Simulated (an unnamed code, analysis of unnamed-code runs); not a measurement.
## MgH2 (P4_2/mnm): V_H, q = 0

Aim: the structure, spin and electronic states of V_H in MgH2 (P4_2/mnm) with charge 0. The model is a cell of 144 host atoms with 1 H taken out.

Method: plane-wave PAW DFT, PBEsol; relaxation and single points of a defect supercell, in the unnamed code.

**1. Starting point**

The cell holds 143 atoms: 48 Mg and 95 H. Cell: a = 10.787 Å, b = 16.181 Å, c = 12.663 Å, α = 54.1°, β = 54.1°, γ = 71.9°. It derives from MgH2 (space group P4_2/mnm). Nearest the centre at fractional (0.473, 0.518, 0.625): Mg108 at 1.93 Å, Mg40 at 1.95 Å, Mg134 at 1.95 Å, H47 at 2.48 Å, H42 at 2.74 Å, H45 at 2.74 Å, H140 at 2.74 Å, H124 at 2.74 Å.

Known beforehand: the electronic dielectric constant, (4.16, 4.16, 4.21), and the static one, (11.89, 11.89, 8.50), from a response run on this crystal (DFPT, PBEsol) at that run's own cell.

The cell's shortest repeat is 10.8 Å.

The total moment is held at 1 μB.

**2. Relaxation, PBEsol**

Each atom starts 0.05 Å or so off its site in a random direction. Forces are taken at the zone centre alone. The electron count is odd, so at least one spin is unpaired; this run locks the moment at 1 μB.

File q0_M1.relax_smeared/input.yaml:

```yaml
crystal:
  lattice:
    - [0.0, 4.47718515, 3.0077407]
    - [4.47718515, 0.0, 3.0077407]
    - [4.47718515, 4.47718515, 0.0]
  atoms:
    - { symbol: Mg, position: [0.25, 0.25, 0.25] }
    - { symbol: Mg, position: [0.75, 0.75, 0.75] }
    - { symbol: Mg, position: [0.0, 0.0, 0.0] }
    - { symbol: Mg, position: [0.5, 0.5, 0.5] }
    - { symbol: H, position: [0.0, 0.0, 0.69554375] }
    - { symbol: H, position: [0.5, 0.5, 0.19554375] }
    - { symbol: H, position: [0.44554375, 0.05445625, 0.75] }
    - { symbol: H, position: [0.94554375, 0.55445625, 0.25] }
    - { symbol: H, position: [0.0, 0.0, 0.30445625] }
    - { symbol: H, position: [0.5, 0.5, 0.80445625] }
    - { symbol: H, position: [0.05445625, 0.44554375, 0.75] }
    - { symbol: H, position: [0.55445625, 0.94554375, 0.25] }
  supercell: [2, 3, 2]
  defects: [{ vacancy: 43 }]
basis:
  ecutwfc: 420
  xc_grid: 2
hamiltonian:
  xc: pbesol
kpoints:
  mp_grid: { grid: [1, 1, 1] }
magnetization:
  spin_polarized: true
  initial_magnetization: 1
  spin_locking: { lock_magnetization: hard }
scf:
  occupations: { method: fermi_dirac, width: 0.01 }
  max_iter: 60
output:
  forces: true
  charged_corrections: { epsilon: [4.16, 4.16, 4.21], static_epsilon: [11.89, 11.89, 8.5] }
relax:
  f_tol: 0.01
  max_steps: 80
  random_displacement: { amplitude: 0.05, seed: 8 }
checkpoint:
  write: "../q0_M1.relax_smeared.run"
  compress: false
  write_wavefunctions: true
  write_every: 100000
```

The run is started by

```bash
$ dft run input.yaml --threads 4 --pin off --max-ram 7536MiB --backend cpu --events-out ev --progress --plain --runs-dir out
```

Numbers of over 12 decimals in the logs are rounded to 6 here.

The program printed:

```text
[... repeated set-up lines and file paths are left out, and long positions are rounded to six places ...]
Engine: dft, x86_64-unknown-linux-gnu
Pseudopotentials: kind: paw
Pseudopotential: Mg, paw, valence charge 10, recommended cutoff 420 eV (normal), Mg.paw
Pseudopotential: H, paw, valence charge 1, recommended cutoff 420 eV (normal), H.paw
Functional definition: PBEsol
  exchange = pbesol_x
  correlation = pbesol_c
Crystal: 143 atoms, lattice volume = 1446.977 Å³
Basis set: ecut = 420 eV, 28237 PW (Γ), exchange–correlation on 150×240×180 points (8 copies of the dense FFT grid, shifted against one another)
Bands: 431, of which v1, the nominal top of the filled ones, is band 288 counted from 1 (287 counted from 0)
Symmetry: 1 space group operations
k-points: 1
Non-local potential: Mg, projectors of the file, l = 0: 3, l = 1: 2, l = 2: 1
Non-local potential: H, projectors of the file, l = 0: 2, l = 1: 1
PAW form: soft (Blöchl's): semilocal exchange-correlation on the pseudo side does not see the compensation charge
PAW frozen core: Mg, regenerated for the run's functional, and the local potential with it (the file was generated under x = pbe(κ = 0.804, μ = 0.219515), c = pbe(β = 0.066725))
PAW one-centre angular grid: Mg, 110 points (default); XC on 64 Gauss nodes
PAW one-centre angular grid: H, 110 points (default); XC on 64 Gauss nodes
Initial density: superposition of atomic densities (chi_scale 0.1, normalization cell, long waves kept (reshape's long-wave potential 0.02 eV rms))
Starting moments: Σ|m| = 1 μB on 143 of 143 sites
Initial wavefunctions: pseudopotential atomic-orbital guess
Functional: x = pbesol(κ = 0.804, μ = 0.123457), c = pbesol(β = 0.046)
SCF iter   1: F=—  HF=-93319.090308 eV  |F-HF|=—  |Δ(HF+E_count)|=         —  Δρ=3.95e-2 (↑3.94e-2 ↓3.95e-2)  dr2=8.12e1  dr2_m=4.34e-2  M=1.000 μB ∫|m|=1.035 μB  β_m=0.30  ethr=3.10e-3  ⟨swp⟩=6.0  Hψ=3927  notcnv=0  defer=136
preconditioner: auto → Resta (q_TF=auto, 2.339 Å⁻¹)  ε∞=2.7  [insulator: Δε(μ)=0.787 eV  Ē_g=10.476 eV  σ=0.010 eV  W_gap=1.00  n_scr=296 (ndim 8)  ℏωp=13.5 eV  f_vac=0.000  D(μ)=0.00/eV (n_scr^D=0)  ε∞_Penn≈2.7]
spin=Collinear: Resta preconditioning applied to the charge; magnetization (m = ρ↑ − ρ↓) channel mixes plain (no charge-response kernel on spin).
SCF iter   2: F=—  HF=-93303.118751 eV  |F-HF|=—  |Δ(HF+E_count)|=    1.60e1  Δρ=2.66e-2 (↑2.65e-2 ↓2.66e-2)  dr2=3.87e1  dr2_m=2.59e-2  M=1.000 μB ∫|m|=1.031 μB  β_m=0.63  ethr=3.10e-3  ⟨swp⟩=2.0  Hψ=1001  notcnv=0  defer=276
SCF iter   3: F=—  HF=-93289.011740 eV  |F-HF|=—  |Δ(HF+E_count)|=    1.41e1  Δρ=2.59e-3 (↑2.59e-3 ↓2.55e-3)  dr2=2.03e-1  dr2_m=5.44e-4  M=1.000 μB ∫|m|=1.046 μB  β_m=0.69  ethr=3.10e-3  ⟨swp⟩=3.0  Hψ=786  notcnv=0  defer=276
SCF iter   4: F=—  HF=-93289.083421 eV  |F-HF|=—  |Δ(HF+E_count)|=   7.17e-2  Δρ=9.34e-4 (↑9.34e-4 ↓9.18e-4)  dr2=2.18e-2  dr2_m=4.34e-5  M=1.000 μB ∫|m|=1.050 μB  β_m=0.81  ethr=3.53e-5  ⟨swp⟩=3.0  Hψ=1331  notcnv=0  defer=278
SCF iter   5: F=—  HF=-93289.099771 eV  |F-HF|=—  |Δ(HF+E_count)|=   1.63e-2  Δρ=7.71e-5 (↑7.31e-5 ↓7.71e-5)  dr2=2.22e-4  dr2_m=3.70e-7  M=1.000 μB ∫|m|=1.052 μB  β_m=0.90  ethr=3.78e-6  ⟨swp⟩=2.0  Hψ=784  notcnv=0  defer=278
SCF iter   6: F=—  HF=-93289.099877 eV  |F-HF|=—  |Δ(HF+E_count)|=   1.06e-4  Δρ=1.48e-5 (↑1.44e-5 ↓1.48e-5)  dr2=1.64e-5  dr2_m=9.43e-8  M=1.000 μB ∫|m|=1.051 μB  β_m=0.95  ethr=3.86e-8  ⟨swp⟩=2.0  Hψ=1148  notcnv=0  defer=278
SCF iter   7: F=-93289.099886 eV  HF=-93289.099886 eV  |F-HF|=2.84e-7  |Δ(HF+E_count)|=   9.02e-6  Δρ=3.29e-6 (↑3.20e-6 ↓3.29e-6)  dr2=1.24e-6  dr2_m=2.77e-9  M=1.000 μB ∫|m|=1.051 μB  ethr=4.35e-10  ⟨swp⟩=4.0  Hψ=2111  notcnv=0
SCF 1 converged in 7 iterations: F = -93289.099886 eV  dr2 = 1.24e-6
  greatest PAW one-centre occupation: 1.000 electrons in one spin orbital (limit 2), on the Mg atom at site 26 (counted from 0), in its partial waves of l = 0
relax step   1: F+E_penalty+E_count = -93289.09988558 eV  Δ(F+E_penalty+E_count) = +0.000e0 eV  max|allowed force component| = 5.535e-1 eV/Å  Δτ_max = 0.0000 Å  (7 SCF iters, dr2 threshold 2.50e-6 eV, accepted)
[... the SCF cycles and remarks between the steps are left out from here to the last step ...]
relax step   2: F+E_penalty+E_count = -93289.52783819 eV  Δ(F+E_penalty+E_count) = -4.280e-1 eV  max|allowed force component| = 3.938e-1 eV/Å  Δτ_max = 0.1367 Å  (5 SCF iters, dr2 threshold 1.91e-5 eV, accepted)
relax step   3: F+E_penalty+E_count = -93289.90744048 eV  Δ(F+E_penalty+E_count) = -3.796e-1 eV  max|allowed force component| = 1.662e-2 eV/Å  Δτ_max = 0.0832 Å  (5 SCF iters, dr2 threshold 9.69e-6 eV, accepted)
relax step   4: F+E_penalty+E_count = -93289.90744094 eV  Δ(F+E_penalty+E_count) = -4.601e-7 eV  max|allowed force component| = 1.674e-2 eV/Å  Δτ_max = 0.0000 Å  (3 SCF iters, accepted)
SCF iter   1: F=—  HF=-93289.910310 eV  |F-HF|=—  |Δ(HF+E_count)|=         —  Δρ=3.71e-4 (↑3.67e-4 ↓3.71e-4)  dr2=5.82e-3  dr2_m=1.25e-6  M=1.000 μB ∫|m|=1.051 μB  β_m=0.30  ethr=1.33e-5  ⟨swp⟩=5.5  Hψ=1969  notcnv=0  defer=278
SCF iter   2: F=—  HF=-93289.909550 eV  |F-HF|=—  |Δ(HF+E_count)|=   7.60e-4  Δρ=2.69e-4 (↑2.65e-4 ↓2.69e-4)  dr2=3.10e-3  dr2_m=7.55e-7  M=1.000 μB ∫|m|=1.051 μB  β_m=0.65  ethr=1.01e-6  ⟨swp⟩=1.0  Hψ=992  notcnv=0  defer=278
SCF iter   3: F=—  HF=-93289.908705 eV  |F-HF|=—  |Δ(HF+E_count)|=   8.45e-4  Δρ=1.45e-5 (↑1.45e-5 ↓1.42e-5)  dr2=1.08e-5  dr2_m=2.44e-8  M=1.000 μB ∫|m|=1.051 μB  β_m=0.79  ethr=5.40e-7  ⟨swp⟩=2.0  Hψ=775  notcnv=0  defer=278
SCF iter   4: F=—  HF=-93289.908632 eV  |F-HF|=—  |Δ(HF+E_count)|=   7.30e-5  Δρ=4.01e-6 (↑3.99e-6 ↓4.01e-6)  dr2=7.58e-7  dr2_m=9.79e-10  M=1.000 μB ∫|m|=1.051 μB  β_m=0.89  ethr=1.89e-9  ⟨swp⟩=2.5  Hψ=915  notcnv=0  defer=278
SCF iter   5: F=-93289.908632 eV  HF=-93289.908632 eV  |F-HF|=1.49e-8  |Δ(HF+E_count)|=   4.37e-7  Δρ=5.81e-7 (↑5.64e-7 ↓5.81e-7)  dr2=1.67e-8  dr2_m=7.02e-11  M=1.000 μB ∫|m|=1.051 μB  ethr=1.74e-11  ⟨swp⟩=3.0  Hψ=2019  notcnv=0
SCF 5 converged in 5 iterations: F = -93289.908632 eV  dr2 = 1.67e-8
relax step   5: F+E_penalty+E_count = -93289.90863214 eV  Δ(F+E_penalty+E_count) = -1.191e-3 eV  max|allowed force component| = 2.478e-3 eV/Å  Δτ_max = 0.0146 Å  (5 SCF iters, accepted)
NSCF: frozen V_eff on 1 k-points
the band table was solved once a step of the walk had ended and its energy, with any forces and stress, was formed, with the checks that follow a solve (3427 applications of the Hamiltonian). They found nothing against the state; [...]
SCF converged after 5 iterations
Magnetization: 1.0000 μB (288.0000 up, 287.0000 down)
Absolute magnetization: 1.0508 μB (∫|ρ↑−ρ↓|, with the PAW one-centre terms)
Spin contamination: 0.0022 ħ² per cell (⟨S²⟩ above its minimum at these occupations)
Per-site moments (μB) at R_I (Å): [(0.000114187, 0.795411), (7.077271422426454e-5, 0.795726), (1.572553859689122e-5, 0.795333), [... 140 left out ...]
Free energy (F): -93289.908632 eV
Harris-Foulkes:  -93289.908632 eV  (|F-HF|=1.49e-8)
Internal energy: -93289.908632 eV  (E = F + TS)
E sigma→0 (E₀):  -93289.908632 eV
Fermi energy:    4.688533 (↑ 4.896443, ↓ 3.594847) eV
--- Per-component energies (eV) ---
  E_band       = -17905.586606
  E_kinetic    = 4951.315743
  E_local      = -82462.006020  (includes V_loc(G=0)·N_el)
  E_nonlocal   = 4730.791243
  E_hartree    = 29549.087555
  E_xc         = -2233.053578
  E_vxc        = -2902.298501  (∫ρ·V_xc dr)
  E_paw        = -13532.989250  (= ΣΔE_a)
  E_vpaw       = -1321.442673  (= ΣTr[D̂ρ^β])
  E_aug_tail   = -0.122199  (compensation charges beyond the density's cutoff)
  E_ewald      = -34295.757515
  E_core_change = 2.825389  (= ΣΔE_core)
  E_smearing   = -0.000000  (= −TS)
  E_closure    = 0.000000  (closes the sum)
  Σ components = -93289.908632   (vs F -93289.908632, Δ=0.00e0)
--- Forces (eV/Å), atoms counted from 1 ---
  atom   1  Mg     0.00022285     0.00043398    -0.00055324
  atom   2  Mg    -0.00055985    -0.00034822    -0.00015174
  [... 37 atoms left out ...]
  atom  40  Mg    -0.00006607    -0.00001031     0.00092395
  [... 1 atom left out ...]
  atom  42  H      0.00082895    -0.00051090    -0.00005408
  [... 2 atoms left out ...]
  atom  45  H     -0.00186038     0.00153720     0.00037348
  [... 1 atom left out ...]
  atom  47  H      0.00073176     0.00165958     0.00033962
  [... 57 atoms left out ...]
  atom 105  H     -0.00156787     0.00020479     0.00042135
  [... 2 atoms left out ...]
  atom 108  Mg     0.00020758     0.00117573     0.00035545
  [... 3 atoms left out ...]
  atom 112  H      0.00029835    -0.00120907     0.00043574
  atom 113  H      0.00014509    -0.00147640    -0.00157642
  [... 2 atoms left out ...]
  atom 116  H     -0.00046288     0.00041011    -0.00015262
  [... 17 atoms left out ...]
  atom 134  Mg     0.00063816    -0.00033144     0.00012334
  [... 9 atoms left out ...]
  max |Σ_I F_I| component: 2.01e-5 eV/Å
--- Band table (eV) ---
  k-point 0 ↑: bands = ["-71.3795", "-71.3486", "-71.3476", "-71.2867", [... 423 left out ...] "12.9351", "12.9524", "13.0358", "13.0766"]
  k-point 0 ↓: bands = ["-71.3606", "-71.3306", "-71.3295", "-71.2837", [... 423 left out ...] "12.9705", "12.9830", "13.0540", "13.0866"]
--- Relaxed structure (5 steps of the walk, 5 accepted, 0 SCFs on fresh bases) ---
  F+E_penalty+E_count = -93289.90863214 eV   max|allowed force component| = 2.478e-3 eV/Å
  atoms:
    - { symbol: Mg, position: [0.125633, 0.083196, 0.124441] }
    - { symbol: Mg, position: [0.375206, 0.249996, 0.374614] }
    [... 37 atoms left out ...]
    - { symbol: Mg, position: [0.249156, 0.498780, 0.750963] }
    [... 1 atom left out ...]
    - { symbol: H, position: [0.252851, 0.497623, 0.597973] }
    [... 2 atoms left out ...]
    - { symbol: H, position: [0.250945, 0.499075, 0.901882] }
    [... 1 atom left out ...]
    - { symbol: H, position: [0.280397, 0.646701, 0.623490] }
    [... 57 atoms left out ...]
    - { symbol: H, position: [0.747641, 0.501883, 0.401765] }
    [... 2 atoms left out ...]
    - { symbol: Mg, position: [0.623984, 0.417765, 0.624398] }
    [... 3 atoms left out ...]
    - { symbol: H, position: [0.499767, 0.333883, 0.847193] }
    - { symbol: H, position: [0.749540, 0.500414, 0.597308] }
    [... 2 atoms left out ...]
    - { symbol: H, position: [0.497898, 0.335498, 0.651357] }
    [... 17 atoms left out ...]
    - { symbol: Mg, position: [0.502453, 0.667510, 0.497790] }
    [... 9 atoms left out ...]
```

The job ended after 1.7 min (4 threads of Intel Xeon Platinum 8259CL at 2.50GHz (Skylake/Cascade Lake), shared host; peak memory 3.7 GiB).

Step by step:

```
step  energy less that of the first step (eV)  largest force component (eV/Å)
   1                                   0.0000                          0.5535
   2                                  -0.4280                          0.3938
   3                                  -0.8076                          0.0166
   4                                  -0.8076                          0.0167
   5                                  -0.8087                          0.0025
```

The atoms that moved most (Å, from the sites as typed, ahead of the random displacement, the mean shift of all atoms taken out):

```
atom      dx      dy      dz  length
H116   0.027  -0.027   0.004   0.038
 H42  -0.024   0.027  -0.008   0.037
H105   0.027  -0.025  -0.001   0.037
 H47  -0.032   0.015  -0.001   0.035
H124  -0.023   0.025   0.006   0.034
H106  -0.021  -0.016   0.000   0.026
 H54   0.012   0.023   0.001   0.026
 H64  -0.016   0.014  -0.001   0.021
```

The largest force component ends at 0.0025 eV/Å, within the tolerance of 0.01 eV/Å. The energy fell by 0.81 eV, counted from the randomly displaced start.

The atoms nearest to the centre after the run:

```
 atom  distance (Å)
Mg108         1.911
 Mg40         1.956
Mg134         1.961
  H47         2.439
 H116         2.715
 H105         2.720
  H42         2.726
  H45         2.730
 H124         2.731
 H112         2.732
 H113         2.734
 H140         2.736
```

(Part 1 of 2 ends here.)

[Logs are printed without paths, hosts, clocks, repeated set-up lines and the standing remarks that a program may print on its own settings, such as how far it seeks lower states.]

[Hosts, paths, dates, database ids (printed as entryN), source tags and the programs' standing remarks are cut or masked in the printed files.]

[A defect's name tells the site on which it was built; relaxed atoms can leave that site.]

[For some hosts the program warned that the k-mesh of the response run may be too coarse for force constants and the static dielectric constant; such warnings are not shown here.]
